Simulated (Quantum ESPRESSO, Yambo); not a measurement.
# A GW chain in Yambo: Mg2Si (Fm-3m), part 3 of 3

How does a plane-wave GW calculation on Mg2Si (Fm-3m) run from the first input to the gap?

Quantum ESPRESSO 7.5 and Yambo 5.3.0; PBE and many-body steps on it, plane waves. Known limits of the many-body steps: not at the basis limit; coarse k mesh.

So far. Step 3 (Bands along the symmetry lines): The gap is 0.203 eV, as in the run before at this level. Step 4 (Empty states on the mesh, 4×4×4 mesh, 279 bands): On this mesh the gap is 0.203 eV.

## 6. Screening and self-energy, 4×4×4 mesh, 279 bands, screening to 210.9 eV

G0W0 replaces the xc potential by the self-energy, built once from these orbitals. Only a window of levels is corrected, while the sums run over the empty bands that the input names.

This step: G0W0 on PBE, plane waves, norm-conserving pseudopotentials.

gw1.in

```
HF_and_locXC
gw0
dyson
ppa
em1d
rim_cut
RandQpts= 1000000
RandGvec= 1 RL
EXXRLvcs= 76 Ry
VXCRLvcs= 304 Ry
Chimod= "HARTREE"
% BndsRnXp
 1 | 279 |
%
NGsBlkXp= 15.5 Ry
% LongDrXp
 1 | 1 | 1 |
%
% GbndRnge
 1 | 279 |
%
DysSolver= "n"
ExtendOut
PPAPntXp= 27.21138 eV
% QPkrange
 1 | 1 | 11 | 14 |
 7 | 7 | 11 | 14 |
%
```

Run with:

```
$ OMP_NUM_THREADS=1 mpirun -n 4 yambo -F gw1.in -J gw1 -C gw1 > gw1.log
```

Log:

```text
 Yambo, version 5.3.0

 [02] CORE Variables Setup
 =========================

  [... cell, symmetries and grids as in the set-up ...]

  [02.05] Energies & Occupations
  ==============================

  [X] === General ===
  [X] Electronic Temperature                        :  0.000000  0.000000 [eV K]
  [X] Bosonic    Temperature                        :  0.000000  0.000000 [eV K]
  [X] Finite Temperature mode                       : no
  [X] El. density                                   :  0.37493E+24 [cm-3]
  [X] Fermi Level                                   :  5.863858 [eV]

  [X] === Gaps and Widths ===
  [X] Conduction Band Min                           :  0.202745 [eV]
  [X] Valence Band Max                              :  0.000000 [eV]
  [X] Filled Bands                                  :  12
  [X] Empty Bands                                   :   13  279
  [X] Direct Gap                                    :  1.861212 [eV]
  [X] Direct Gap localized at k                     :  1
  [X] Indirect Gap                                  :  0.202745 [eV]
  [X] Indirect Gap between kpts                     :   1   7
  [X] Last valence band width                       :  2.659366 [eV]
  [X] 1st conduction band width                     :  2.470837 [eV]

 [03] Transferred momenta grid and indexing
 ==========================================

 IBZ Q-points                                      :   8
 BZ  Q-points                                      :   64

 K/Q-points units:
 rlu = crystal or reduced units; cc = cartesian coordinates; iku = interal k-units

 Q [1]          [rlu]:  0.000000  0.000000  0.000000
 Q [2]          [rlu]: -0.54531E-17 -0.54531E-17  0.25000
 Q [3]          [rlu]:  0.10906E-16  0.10906E-16 -0.50000
 Q [4]          [rlu]:  0.74882E-17  0.25000      0.25000
 Q [5]          [rlu]:  0.17297E-16  0.25000      0.50000
 Q [6]          [rlu]:  0.10906E-16  0.25000     -0.25000
 Q [7]          [rlu]: -0.14976E-16 -0.50000     -0.50000
 Q [8]          [rlu]:  0.250000 -0.500000 -0.250000

 [04] Coloumb potential Random Integration (RIM)
 ===============================================

  [04.01] RIM initialization
  ==========================

  * Diagonal components only detected *

  8 x (sBL volume)        :  0.071778 [a.u.]
  sBZ random points       :  1000000
  Points outside the sBZ  :   7968281
  RL volume               :  0.574225 [a.u.]
  Integrated volume       :  0.576510 [a.u.]

  [04.02] RIM integrals
  =====================

  Gamma point sphere radius             :  0.075384 [a.u.]
  Points outside the sphere             :   800476
  [Int_sBZ(q=0) 1/q^2]*(Vol_sBZ)^(-1/3) =:  7.776341
                                 should be <:  7.795600

  Summary of Coulomb integrals for non-metallic bands |Q|[au] RIM/Bare

  Q [1] 0.100000E-4 0.997530 * Q [2] 0.226729 1.068569
  Q [4] 0.261805 1.067204 * Q [6] 0.370248 1.029847
  Q [5] 0.434154 1.022730 * Q [3] 0.453459 1.020753
  Q [7] 0.523609 1.017560 * Q [8] 0.585413 1.014308

 [05] Dipoles
 ============

  [05.01] Setup: observables and procedures
  =========================================

 [06] Dynamic Dielectric Matrix (PPA)
 ====================================

 [WR./gw1//ndb.pp]---------------------------------------------------------------
  Brillouin Zone Q/K grids (IBZ/BZ)                :    8   64    8   64
  RL vectors                                       :   5817 [WF]
  Coulomb cutoff potential                         : none
  Electronic Temperature                           :  0.000000 [K]
  Bosonic    Temperature                           :  0.000000 [K]
  PPA    diel. fun.  energies                      : Perdew, Burke & Ernzerhof(X)+Perdew, Burke & Ernzerhof(C)
  wavefunctions                                    : Perdew, Burke & Ernzerhof(X)+Perdew, Burke & Ernzerhof(C)
  Global Gauge                                     : length
  X matrix size                                    :   531
  X band range                                     :    1  279
  X e/h energy range                               : -1.000000 -1.000000 [eV]
  X Time ordering                                  : R
  X Hxc Kernel                                     : HARTREE
  X Drude frequency                                :  0.000000  0.000000
  X poles                                          :  100.0000 [o/o]
  RL vectors in the sum                            :   5817
  [r,Vnl] included                                 : yes
  Field direction                                  :  0.577350E-5  0.577350E-5  0.577350E-5
  BZ energy Double Grid                            : no
  BZ energy DbGd points                            : 0
  BZ Q point size factor                           : -1.000000
  X Optical Averaged directions                    : none

 [07] Local Exchange-Correlation + Non-Local Fock
 ================================================

 [VXC] Plane waves :   38781
 [EXS] Plane waves :   4957

 QP @ state[ 1 ] K range:  1  1
 QP @ state[ 1 ] b range:  11  14
 QP @ state[ 2 ] K range:   7   7
 QP @ state[ 2 ] b range:  11  14

 [xc] Functional : Perdew, Burke & Ernzerhof(X)+Perdew, Burke & Ernzerhof(C)
 [xc] LIBXC used to calculate xc functional
  PP Number of Atomic Species                      :  2
  NLCC RL compoments                               :   38781
  PP Number of Atomic Species                      :  2
  NLCC RL compoments                               :   38781

 [xc] E_xc :  -17.07147 [Ha]
      E_xc :  -34.14294 [Ry]

  Local XC kind (lXC) : Perdew, Burke & Ernzerhof(X)+Perdew, Burke & Ernzerhof(C)
  Non-Local XC kind (nlXC) : Hartree-Fock

  Corrections @ K [1] :  [eV]
 <11|nlXC|11> = -11.28466 -0.63317E-17 <11|lXC|11> = -10.07632  0.26339E-20
 <12|nlXC|12> = -11.28495 -0.99641E-18 <12|lXC|12> = -10.07632  0.23602E-16
 <13|nlXC|13> = -5.185834 -0.11406E-17 <13|lXC|13> = -9.238954 -0.14161E-15
 <14|nlXC|14> = -5.462902 -0.30593E-17 <14|lXC|14> = -9.525676  0.28323E-15

  Corrections @ K [7] :  [eV]
 <11|nlXC|11> = -11.85464  0.10078E-17 <11|lXC|11> = -9.783830 -0.44253E-16
 <12|nlXC|12> = -11.85473  0.16644E-16 <12|lXC|12> = -9.783830  0.14749E-20
 <13|nlXC|13> = -4.453223 -0.22355E-18 <13|lXC|13> = -7.735276 -0.14760E-17
 <14|nlXC|14> = -5.995907  0.11016E-18 <14|lXC|14> = -9.451224 -0.70806E-16

 [08] Dyson equation: Newton solver
 ==================================

  [08.01] G0W0 (W PPA)
  ====================

  [  GW  ] Bands range     :    1  279
  [GW/PPA] G damping       :  0.100000 [eV]

  QP @ state[ 1 ] K range:  1  1
  QP @ state[ 1 ] b range:  11  14
  QP @ state[ 2 ] K range:   7   7
  QP @ state[ 2 ] b range:  11  14

   Sc/G bands                                       :    1  279
   Sc/G damping                                     :  0.100000 ev
   Sc bands terminator                              : no
   Sx RL components                                 :   4957

   QP @ state[ 1 ] K range                          :  1  1
   QP @ state[ 1 ] b range                          :  11  14
   QP @ state[ 2 ] K range                          :   7   7
   QP @ state[ 2 ] b range                          :  11  14
   GF energies kind                                 : Perdew, Burke & Ernzerhof(X)+Perdew, Burke & Ernzerhof(C)
   GF WF`s kind                                     : Perdew, Burke & Ernzerhof(X)+Perdew, Burke & Ernzerhof(C)
   Xs energies kind                                 : Perdew, Burke & Ernzerhof(X)+Perdew, Burke & Ernzerhof(C)
   Xs WF`s kind                                     : Perdew, Burke & Ernzerhof(X)+Perdew, Burke & Ernzerhof(C)

 [11] Game Over & Game summary
```

Hardware: 4 MPI ranks of Arm Neoverse V1, shared host.

This step gave:

```
G0W0 gap on the points computed              : 0.6727 eV
starting gap on the mesh                     : 0.2027 eV
k of the valence top                         : 0, 0, 0
k of the conduction bottom                   : 0, -0.5, -0.5
least direct G0W0 gap on the computed points : 2.363 eV
Z at the valence top                         : 0.7603
Z at the conduction bottom                   : 0.7825
```

The gap on the mesh goes from 0.20 eV to 0.67 eV, a correction of +0.47 eV.

Limits: finite bands, cutoff and mesh; coarse k mesh. v1 is the top filled band, c1 the lowest empty one. Levels before and after the correction, in eV, zero at the valence-band top of each column:

```csv
,conduction bottom,valence top
Kohn-Sham,0.20,0.00
G0W0,0.67,0.00
```

```csv
,level,energy (eV)
Kohn-Sham,Γ v2-v1,0.000
Kohn-Sham,Γ c1,1.861
Kohn-Sham,Γ c2,2.564
Kohn-Sham,(0 -0.5 -0.5) v2-v1,-1.947
Kohn-Sham,(0 -0.5 -0.5) c1,0.203
Kohn-Sham,(0 -0.5 -0.5) c2,0.407
G0W0,Γ v2-v1,0.000
G0W0,Γ c1,2.363
G0W0,Γ c2,3.297
G0W0,(0 -0.5 -0.5) v2-v1,-1.940
G0W0,(0 -0.5 -0.5) c1,0.673
G0W0,(0 -0.5 -0.5) c2,1.038
```

## 7. Where the time went

Times are wall times on the hardware named with each run, good to a factor of about two.

| step | time | memory (GiB) |
| --- | --- | --- |
| ground state | 7.1 s | 0.29 |
| bands along the symmetry lines | 6.5 s | 0.24 |
| empty states on the mesh | 33 s | 0.68 |

## 8. Summary of results

| Item | Value |
| --- | --- |
| PBE gap | 0.20 eV, indirect |
| G0W0 gap on the mesh | 0.67 eV |
| GW settings | 4×4×4 mesh, 279 bands, screening to 210.9 eV, Godby-Needs plasmon pole |
| known limits | not at the basis limit; coarse k mesh |

**Reading.** G0W0 moves the gap on the mesh from 0.20 eV to 0.67 eV (+0.47 eV), with Z of 0.76 and 0.78 at the edges. Only 2 of the mesh's irreducible points were corrected, so a valley elsewhere could overtake. The dearest step here is «screening and self-energy». Bands and cutoff are finite, so the gap is not at the basis limit. The miss can reach some tenths of an eV and take either sign; the mesh is an error of its own. In the G0W0 run levels were corrected at 2 k points alone, so a gap called «on the mesh» is the least over those, and an edge elsewhere would be missed. The 4×4×4 mesh is coarse for this cell, which bears on the long-range parts of exchange and screening.

[Paths, hosts, dates, memory and timing lines, banners, echoed tables and standing remarks are left out of the program output.]

[Logs are printed without paths, hosts, clocks, repeated set-up lines and the standing remarks that a program may print on its own settings, such as how far it seeks lower states.]

[Runs of the session that timed out or met a known fault of the program may be left out.]

[Hosts, paths, dates, database ids (printed as entryN), source tags and the programs' standing remarks are cut or masked in the printed files.]
